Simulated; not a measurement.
# InAgTe2 (I-42d): G0W0 under other settings

A base run on InAgTe2 (I-42d), then changed inputs.

Calculated with an electronic-structure code; G0W0 on PBE, plane waves, PAW.

In doubt: one-shot GW on d or f shells is unsure, so the values of those runs are not to be relied on.

## 1. Set-up

It takes space group I-42d (No. 122, tetragonal). Conventional cell: a = 6.467 Å, b = 6.467 Å, c = 12.633 Å, α = 90.00°, β = 90.00°, γ = 90.00°. Nearest to In lie 4 Te at 2.80 Å. Ag has 4 Te at 2.75 Å nearest. Nearest to Te lie 2 Ag at 2.75 Å and 2 In at 2.80 Å. Farther neighbours and most contacts between anions are not listed.

Geometry: measured cell, ions relaxed with PBE. The runs that relaxed it are not among those shown. Spin-orbit coupling is left out unless a step names it. The default PAW set here is soft_2. Its files were made with PBE.

## 2. The base run: 4×4×4 mesh, 461 empty bands, screening to 84 eV

G0W0 replaces the xc potential by the self-energy, built once from these orbitals. Only a window of levels is corrected, while the sums run over the empty bands that the input names.

File input.yaml:

```yaml
crystal:
  lattice:
    - [-3.2336, 3.2336, 6.31655]
    - [3.2336, -3.2336, 6.31655]
    - [3.2336, 3.2336, -6.31655]
  atoms:
    - { symbol: In, position: [0.5, 0.5, 0.0] }
    - { symbol: In, position: [0.25, 0.75, 0.5] }
    - { symbol: Ag, position: [0.0, 0.0, 0.0] }
    - { symbol: Ag, position: [0.75, 0.25, 0.5] }
    - { symbol: Te, position: [0.375, 0.3681084196, 0.4931084196] }
    - { symbol: Te, position: [0.6318915804, 0.125, 1.0068915804] }
    - { symbol: Te, position: [0.875, 0.8818915804, 0.5068915804] }
    - { symbol: Te, position: [0.1181084196, 0.625, -0.0068915804] }
kpoints:
  mp_grid: { grid: [4, 4, 4] }
hamiltonian:
  xc: pbe
scf:
  occupations: { method: fixed }
gw:
  n_empty_bands: 461
  ecut_chi: 84
  qp_bands: [v2, c2]
  qp_kpoints: band_edges
  screening: { model: contour_deformation }
```

The run is started by

```
dft run input.yaml --threads 24 --pin off --max-ram 82944MiB --backend cuda --events-out ev --progress --plain --runs-dir out --devices 1 --max-vram 78GiB
```

Numbers of over 12 decimals in the logs are rounded to 6 here.

What it wrote:

```text
GPUs: using 1 of 1 available (devices: 1).
Engine: dft, aarch64-unknown-linux-gnu
Pseudopotentials: kind: paw
Pseudopotential: In, paw, valence charge 13, recommended cutoff 420 eV (normal), In.paw
Pseudopotential: Ag, paw, valence charge 19, recommended cutoff 420 eV (normal), Ag.paw
Pseudopotential: Te, paw, valence charge 16, recommended cutoff 420 eV (normal), Te.paw
Functional definition: PBE
  parameter kappa = 0.804
  parameter beta = 0.066725
  exchange = pbe_x(kappa = kappa, mu = beta*pi^2/3)
  correlation = pbe_c(beta = beta)
[...]
Crystal: 8 atoms, lattice volume = 264.188 Å³
Basis set: ecut = 420 eV, 5149 PW (Γ)
Bands: 77, of which v1, the nominal top of the filled ones, is band 64 counted from 1 (63 counted from 0)
Symmetry: 8 space group operations
Space group: I-42d (ITA 122), of the structure as read, at distance tolerance 6.4e-5 Å
k-points: 13 of 64 (time reversal used)
Non-local potential: In, projectors of the file, l = 0: 2, l = 1: 2, l = 2: 2, l = 3: 2
Non-local potential: Ag, projectors of the file, l = 0: 3, l = 1: 2, l = 2: 2, l = 3: 1
Non-local potential: Te, projectors of the file, l = 0: 2, l = 1: 2, l = 2: 2, l = 3: 2
PAW form: soft (Blöchl's): semilocal exchange-correlation on the pseudo side does not see the compensation charge
PAW one-centre angular grid: In, 590 points (default); XC on 64 Gauss nodes
PAW one-centre angular grid: Ag, 590 points (default); XC on 64 Gauss nodes
PAW one-centre angular grid: Te, 590 points (default); XC on 64 Gauss nodes
Initial density: superposition of atomic densities (neutral atoms: chi_scale 0, normalization atom), corrected by the library's trained network
Initial wavefunctions: pseudopotential atomic-orbital guess
[...]
Functional: x = pbe(κ = 0.804, μ = 0.219515), c = pbe(β = 0.066725)
SCF iter   1: F=—  HF=-54298.812613 eV  |F-HF|=—  |Δ(HF+E_count)|=         —  Δρ=8.20e-4  dr2=2.89e-3  ethr=1.77e-3  ⟨swp⟩=5.0  Hψ=3159  notcnv=0  defer=143
preconditioner: auto → Resta (q_TF=auto, 2.418 Å⁻¹)  ε∞=3.9  [insulator: Δε(μ)=0.164 eV  Ē_g=11.357 eV  n_scr=68 (ndim 8)  ℏωp=19.4 eV  f_vac=0.146  ε∞_Penn≈3.9]
SCF iter   2: F=—  HF=-54298.813109 eV  |F-HF|=—  |Δ(HF+E_count)|=   4.97e-4  Δρ=4.66e-4  dr2=7.28e-4  ethr=2.26e-6  ⟨swp⟩=3.5  Hψ=2490  notcnv=0  defer=143
SCF iter   3: F=—  HF=-54298.813541 eV  |F-HF|=—  |Δ(HF+E_count)|=   4.31e-4  Δρ=2.25e-4  dr2=1.51e-4  ethr=5.69e-7  ⟨swp⟩=2.0  Hψ=1741  notcnv=0  defer=143
SCF iter   4: F=—  HF=-54298.813585 eV  |F-HF|=—  |Δ(HF+E_count)|=   4.45e-5  Δρ=5.99e-5  dr2=1.54e-5  ethr=1.18e-7  ⟨swp⟩=2.0  Hψ=1715  notcnv=0  defer=139
SCF iter   5: F=—  HF=-54298.813612 eV  |F-HF|=—  |Δ(HF+E_count)|=   2.64e-5  Δρ=2.42e-5  dr2=2.73e-6  ethr=1.20e-8  ⟨swp⟩=2.0  Hψ=1247  notcnv=0  defer=115
[...]
Harris-Foulkes:  -54298.813617 eV  (|F-HF|=3.18e-8)
Internal energy: -54298.813617 eV  (E = F + TS)
E sigma→0 (E₀):  -54298.813617 eV
Fermi energy:    7.811645 eV
--- Per-component energies (eV) ---
  E_band       = -2018.407611
  E_kinetic    = 2264.546464
[...]
k-point 12: bands = ["-83.5258", "-83.5258", "-47.0343", "-47.0343", "-47.0187", "-47.0187", "-47.0186", "-47.0186", "-28.8640", "-28.8640", "-28.8633", "-28.8633", "-28.8633", "-28.8633", "-28.8632", "-28.8632", "-28.7956", "-28.7956", "-28.7954", "-28.7954", "-28.7699", "-28.7699", "-28.7692", "-28.7692", "-28.7541", "-28.7541", "-28.7538", "-28.7538", "-7.0599", "-7.0599", "-7.0258", "-7.0258", "-6.9655", "-6.96 [...]
--- G₀W₀: contour deformation, 9 samples at zero and on the imaginary axis and 2 off it, 64 q-points, 461 empty bands' worth ---
  eigenvalues of the whole cell's RPA ε∞ on this k-mesh (on a slab, of 1 + 4πα/V) = 75.6415, 75.6415, 298.0148; static W/v taken at q = 0 is 0.008421
  bands read: the sum over 525 bands ends inside a degenerate multiplet in 4 slots, whose members it reads at an even weight; the widest, k=2: bands 525 to 526 (counted from 1) at 1/2 each
  gw.qp_kpoints: band_edges: 8 of 13 stored k-points solved, in 1 pass; an edge of the gap read off the rows below is read off those points alone
    valence top: of the k-points left out ik 8 came nearest to being solved in a further pass, in band 63 (counted from 1, as in the quasiparticle table): it holds the edge there only if its correction is more favourable than any solved in that band by at least 0.524 eV; those differ by 0.108 eV
    conduction bottom: of the k-points left out ik 7 came nearest to being solved in a further pass, in band 66 (counted from 1, as in the quasiparticle table): it holds the edge there only if its correction is more favourable than any solved in that band by at least 1.095 eV; those differ by 0.052 eV
  `?` marks the rows in doubt; gw_qp.tsv's column doubts and the gw_qp event give each row's grounds
    ik  band        ε_KS         Σx   Σc(E_QP)       V_xc       Z   E_QP_lin       E_QP  E_QP is
     0    63      7.6952   -19.6939     1.7249   -17.7090  0.7111     7.4266     7.4352  root
     0    64      7.8116   -19.8347     1.7772   -17.7957  0.7106     7.5411     7.5498  root
     0    65      7.9789   -10.5939    -3.1689   -13.9293  0.7330     8.1503     8.1454  root
     0    66      9.6392   -10.1894    -3.4609   -13.7973  0.7182     9.7892     9.7863  root
     1    63      7.0676   -19.1394     2.1704   -16.6303  0.6993     6.7116     6.7289  root
     1    64      7.5192   -19.5368     1.8543   -17.3955  0.7089     7.2211     7.2321  root
     1    65      9.2217   -11.2302    -3.2275   -14.6418  0.7179     9.4097     9.4057  root
     1    66      9.6632    -9.9722    -3.5407   -13.6782  0.7179     9.8336     9.8285  root
[...]
3    65      9.1678   -11.7598    -3.0613   -14.9912  0.7186     9.3416     9.3378  root ?
[...]
12    63      6.7502   -19.0658     2.3585   -16.3389  0.6951     6.3601     6.3818  root
    12    64      6.7502   -19.0658     2.3585   -16.3389  0.6951     6.3601     6.3818  root
    12    65      9.3339   -10.7957    -3.2730   -14.2169  0.7193     9.4851     9.4821  root
    12    66      9.3339   -10.7957    -3.2730   -14.2169  0.7193     9.4851     9.4821  root
[key lines of the parts left out:]
SCF converged after 7 iterations
Free energy (F): -54298.813617 eV
```

Run time: 23 s. Hardware: 1 × NVIDIA GB200 (shared by 2 runs) with 24 threads of Arm Neoverse V2, shared host; peak memory 2.6 GiB.

In the SCF lines HF is the Harris–Foulkes energy and dr2 the Hartree energy of the density residual, in eV; the loop may stop once dr2 is under the threshold and the program's other checks hold. Hψ counts applications of the Hamiltonian.

Numbers from this step:

```
bands summed                                 : 525
RPA ε∞ on this mesh (eigenvalues)            : 75.64, 75.64, 298.0
plane waves in the screening matrix          : 445
q-points in the mesh                         : 64
G0W0 gap on the mesh                         : 0.5956 eV
k of the valence top                         : 0, 0, 0
k of the conduction bottom                   : 0, 0, 0
starting gap on the mesh                     : 0.1673 eV
Z at the valence top                         : 0.7106
Z at the conduction bottom                   : 0.7330
least direct G0W0 gap on the computed points : 0.5956 eV
```

The gap on the mesh goes from 0.17 eV to 0.60 eV, a correction of +0.43 eV. Between the two edge states, bare exchange in place of the xc potential would open the gap by 5.37 eV, and correlation takes back 4.95 eV.

## 3. Variant: wider window of levels

Changes to input.yaml since step 2:

```diff
@@ -21,6 +21,6 @@
 gw:
-  n_empty_bands: 461
-  ecut_chi: 84
-  qp_bands: [v2, c2]
-  qp_kpoints: band_edges
+  n_empty_bands: 599
+  ecut_chi: 100
+  qp_bands: [v8, c6]
+  qp_kpoints: [[0, 0, 0]]
   screening: { model: contour_deformation }
```

What it wrote:

```text
GPUs: using 1 of 1 available (devices: 1).
[...]
device memory: the entry about to start is reckoned to put 12.4 GiB on a device that reports 169.5 GiB free (of which the cap on the GPU budget leaves the run 78.0 GiB)
GPU FFT provider: cuFFT
GPU libraries: cuBLAS 13.8.1, cuFFT 12.4.0, cuSOLVER 12.3.2
GPU matrix products: emulated (plane waves: as basis.precision tells), large ones in fixed point in workspaces of 1.00 GiB
Crystal: 8 atoms, lattice volume = 264.188 Å³
Basis set: ecut = 420 eV, 5149 PW (Γ)
Bands: 77, of which v1, the nominal top of the filled ones, is band 64 counted from 1 (63 counted from 0)
Symmetry: 8 space group operations
[...]
k-points: 13 of 64 (time reversal used)
[...]
GPU buffer pool allocated for 157464 grid points (all kernels)
GPU transforms: local potential and band sums: pruned to the plane-wave sphere, on 54×54×54
[...]
SCF iter   1: F=—  HF=-54298.812613 eV  |F-HF|=—  |Δ(HF+E_count)|=         —  Δρ=8.20e-4  dr2=2.89e-3  ethr=1.77e-3  ⟨swp⟩=5.0  Hψ=3159  notcnv=0  defer=143
[...]
SCF iter   7: F=-54298.813617 eV  HF=-54298.813617 eV  |F-HF|=3.18e-8  |Δ(HF+E_count)|=   3.11e-7  Δρ=2.84e-6  dr2=2.10e-8  ethr=7.81e-11  ⟨swp⟩=12.1  Hψ=4421  notcnv=0
SCF 1 converged in 7 iterations: F = -54298.813617 eV  dr2 = 2.10e-8
[...]
NSCF: frozen V_eff on 13 k-points
[...]
G₀W₀ screening: q 1/13
[... further progress lines ...]
[...]
SCF converged after 7 iterations
Free energy (F): -54298.813617 eV
[...]
Internal energy: -54298.813617 eV  (E = F + TS)
E sigma→0 (E₀):  -54298.813617 eV
Fermi energy:    7.811645 eV
[...]
--- Band table (eV; the first three rows and the last of 13) ---
  k-point 0: bands = [... 60 lower, 5.7512, 7.6952, 7.6952, 7.8116, 7.9789, 9.6392, 9.7882, 11.2746, ... 9 higher]
  k-point 1: bands = [... 60 lower, 6.2382, 6.3648, 7.0676, 7.5192, 9.2217, 9.6632, 10.6746, 10.9833, ... 9 higher]
  k-point 2: bands = [... 60 lower, 6.8190, 6.8190, 7.2284, 7.2284, 8.7394, 8.7394, 10.6435, 10.6435, ... 9 higher]
  k-point 12: bands = [... 60 lower, 6.4320, 6.4320, 6.7502, 6.7502, 9.3339, 9.3339, 9.8385, 9.8385, ... 9 higher]
[...]
0    57      4.7057   -15.3234     2.2586   -12.6052  0.6737     4.2087     4.2461  root
     0    58      5.1828   -21.3571     3.1907   -17.7197  0.6727     4.7035     4.7360  root
     0    59      5.4343   -22.2711     3.3499   -18.4851  0.6660     4.9640     4.9982  root
     0    60      5.7512   -18.1047     2.5982   -15.0471  0.6762     5.2505     5.2917  root
     0    61      5.7512   -18.1047     2.5982   -15.0471  0.6762     5.2505     5.2917  root
     0    62      7.6952   -19.6939     1.6506   -17.7090  0.7104     7.3446     7.3608  root
     0    63      7.6952   -19.6939     1.6506   -17.7090  0.7104     7.3446     7.3608  root
     0    64      7.8116   -19.8347     1.7027   -17.7957  0.7100     7.4589     7.4753  root
     0    65      7.9789   -10.5939    -3.2429   -13.9293  0.7325     8.0722     8.0714  root
     0    66      9.6392   -10.1894    -3.5222   -13.7973  0.7177     9.7256     9.7249  root
     0    67      9.7882    -6.8285    -3.4950   -10.2165  0.7348     9.6825     9.6813  root
     0    68     11.2746    -7.4728    -4.0921   -11.6297  0.7125    11.3399    11.3395  root
     0    69     11.2746    -7.4728    -4.0921   -11.6297  0.7125    11.3399    11.3395  root
     0    70     11.5247    -7.2306    -4.0883   -11.3763  0.7172    11.5823    11.5820  root
```

The job ended after 30 s (1 × NVIDIA GB200 (shared by 2 runs) with 24 threads; peak memory 2.7 GiB).

Absolute levels on the run's own zero. QP, by row:

```tsv
k index	band	KS (eV)	Sigma_x (eV)	Sigma_c (eV)	Vxc (eV)	Z	QP linearised (eV)	QP (eV)	source	doubts
0	57	4.706	-15.32	2.259	-12.61	0.6737	4.209	4.246	root	
0	58	5.183	-21.36	3.191	-17.72	0.6727	4.704	4.736	root	
0	59	5.434	-22.27	3.35	-18.49	0.666	4.964	4.998	root	
0	60	5.751	-18.1	2.598	-15.05	0.6762	5.25	5.292	root	
0	61	5.751	-18.1	2.598	-15.05	0.6762	5.25	5.292	root	
0	62	7.695	-19.69	1.651	-17.71	0.7104	7.345	7.361	root	
0	63	7.695	-19.69	1.651	-17.71	0.7104	7.345	7.361	root	
0	64	7.812	-19.83	1.703	-17.8	0.71	7.459	7.475	root	
0	65	7.979	-10.59	-3.243	-13.93	0.7325	8.072	8.071	root	
0	66	9.639	-10.19	-3.522	-13.8	0.7177	9.726	9.725	root	
0	67	9.788	-6.829	-3.495	-10.22	0.7348	9.682	9.681	root	
0	68	11.27	-7.473	-4.092	-11.63	0.7125	11.34	11.34	root	
0	69	11.27	-7.473	-4.092	-11.63	0.7125	11.34	11.34	root	
0	70	11.52	-7.231	-4.088	-11.38	0.7172	11.58	11.58	root
```

Against the base:

```tsv
setting	base	variant
empty bands	461	599
screening cutoff (eV)	84	100
levels asked	v2 to c2	v8 to c6
points asked	band edges	[[0, 0, 0]]
```

## 4. Variant: wavefunction cutoff

Changes to input.yaml since step 3:

```diff
@@ -23,4 +23,6 @@
   ecut_chi: 100
-  qp_bands: [v8, c6]
-  qp_kpoints: [[0, 0, 0]]
+  qp_bands: [v2, c2]
+  qp_kpoints: band_edges
   screening: { model: contour_deformation }
+basis:
+  ecutwfc: 600
```

What it wrote:

```text
GPUs: using 1 of 1 available (devices: 1).
[...]
Crystal: 8 atoms, lattice volume = 264.188 Å³
Basis set: ecut = 600 eV, 8757 PW (Γ)
Bands: 77, of which v1, the nominal top of the filled ones, is band 64 counted from 1 (63 counted from 0)
Symmetry: 8 space group operations
[...]
k-points: 13 of 64 (time reversal used)
[...]
SCF iter   1: F=—  HF=-54298.824978 eV  |F-HF|=—  |Δ(HF+E_count)|=         —  Δρ=8.72e-4  dr2=2.94e-3  ethr=1.77e-3  ⟨swp⟩=5.0  Hψ=3182  notcnv=0  defer=143
[...]
SCF iter   7: F=-54298.825907 eV  HF=-54298.825907 eV  |F-HF|=3.23e-8  |Δ(HF+E_count)|=   3.43e-7  Δρ=3.03e-6  dr2=2.30e-8  ethr=7.81e-11  ⟨swp⟩=12.2  Hψ=4568  notcnv=0
SCF 1 converged in 7 iterations: F = -54298.825907 eV  dr2 = 2.30e-8
[...]
G₀W₀ screening: q 1/13
[... further progress lines ...]
[...]
SCF converged after 7 iterations
Free energy (F): -54298.825907 eV
[...]
Internal energy: -54298.825907 eV  (E = F + TS)
E sigma→0 (E₀):  -54298.825907 eV
Fermi energy:    7.811206 eV
[...]
0    63      7.6948   -19.6932     1.6489   -17.7081  0.7104     7.3421     7.3586  root
     0    64      7.8112   -19.8338     1.7010   -17.7946  0.7099     7.4563     7.4730  root
     0    65      7.9787   -10.5933    -3.2435   -13.9286  0.7325     8.0713     8.0705  root
     0    66      9.6388   -10.1885    -3.5233   -13.7962  0.7177     9.7240     9.7233  root
     1    63      7.0672   -19.1384     2.1099   -16.6292  0.6988     6.6410     6.6678  root
     1    64      7.5187   -19.5361     1.7819   -17.3946  0.7083     7.1393     7.1592  root
     1    65      9.2214   -11.2300    -3.3053   -14.6415  0.7173     9.3288     9.3276  root
     1    66      9.6628    -9.9718    -3.6054   -13.6777  0.7174     9.7643     9.7633  root
[...]
12    63      6.7498   -19.0646     2.2998   -16.3376  0.6946     6.2901     6.3226  root
    12    64      6.7498   -19.0646     2.2998   -16.3376  0.6946     6.2901     6.3226  root
    12    65      9.3336   -10.7949    -3.3384   -14.2159  0.7188     9.4169     9.4162  root
    12    66      9.3336   -10.7949    -3.3384   -14.2159  0.7188     9.4169     9.4162  root
```

Elapsed: 52 s, on 1 × NVIDIA GB200 (shared by 2 runs) with 24 threads; peak memory 3.7 GiB; 2.3 min of CPU time.

The G0W0 gap on the mesh is 0.597 eV.

Against the base:

```tsv
setting	base	variant
empty bands	461	599
screening cutoff (eV)	84	100
typed cutoff	-	600
```

```tsv
quantity	variant	base
starting gap on the mesh	0.167	0.167
G0W0 gap on the mesh	0.597	0.596
least direct G0W0 gap on the computed points	0.597	0.596
Z at the valence top	0.710	0.711
Z at the conduction bottom	0.732	0.733
```

## 5. What came out

```json
{
  "base": "0.60 eV, 23 s",
  "wider window of levels": "direct gap at the listed points 0.60 eV, 30 s",
  "wavefunction cutoff": "0.60 eV, 52 s"
}
```

**Reading.** Wider window of levels: only the listed points were computed; the least direct gap there is 0.60 eV, with empty bands, screening cutoff, levels asked and points asked changed against the base. Wavefunction cutoff: the gap moves by +0.002 eV and the time by a factor of 2.3 (the plane-wave cutoff goes from 420 to 600 eV). The variant differs from the base in empty bands, screening cutoff and typed cutoff together, so the change can't be laid to one of them. All runs here use a coarse mesh and modest cutoffs; they test settings and are not final values. The 4×4×4 mesh is coarse for this cell (its supercell is 31 Å along the shortest edge). The RPA ε∞ on it, from the PBE start, is 75.64 and 298.01; such meshes misread the long-range screening, most where the gap is narrow. With atoms this heavy and so narrow a gap, spin-orbit coupling can invert the bands. These scalar-relativistic gaps are then model values, not to be set against experiment, and a spin-orbit change taken from DFT can't simply be added. On this mesh the RPA ε∞ passes 90, more than nearly any semiconductor shows; a coarse mesh does this where one point with a narrow direct gap carries much weight. The screening is then too strong, and the G0W0 gap should not be taken as the material's. A d shell, filled or nearly so, lies near the gap. One-shot GW converges very slowly in bands there, not always from below, and on a semilocal start the gap tends to come out low; starts rich in exact exchange can overshoot instead.

[Paths, hosts, dates, memory and timing lines, banners, echoed tables and standing remarks are left out of the program output.]

[Logs are printed without paths, hosts, clocks, repeated set-up lines and the standing remarks that a program may print on its own settings, such as how far it seeks lower states.]

[Runs of the session that timed out or met a known fault of the program may be left out.]

[Cells called generated may have been cut or substituted from an entry of the Crystallography Open Database or the Materials Project.]

[Hosts, paths, dates, database ids (printed as entryN), source tags and the programs' standing remarks are cut or masked in the printed files.]
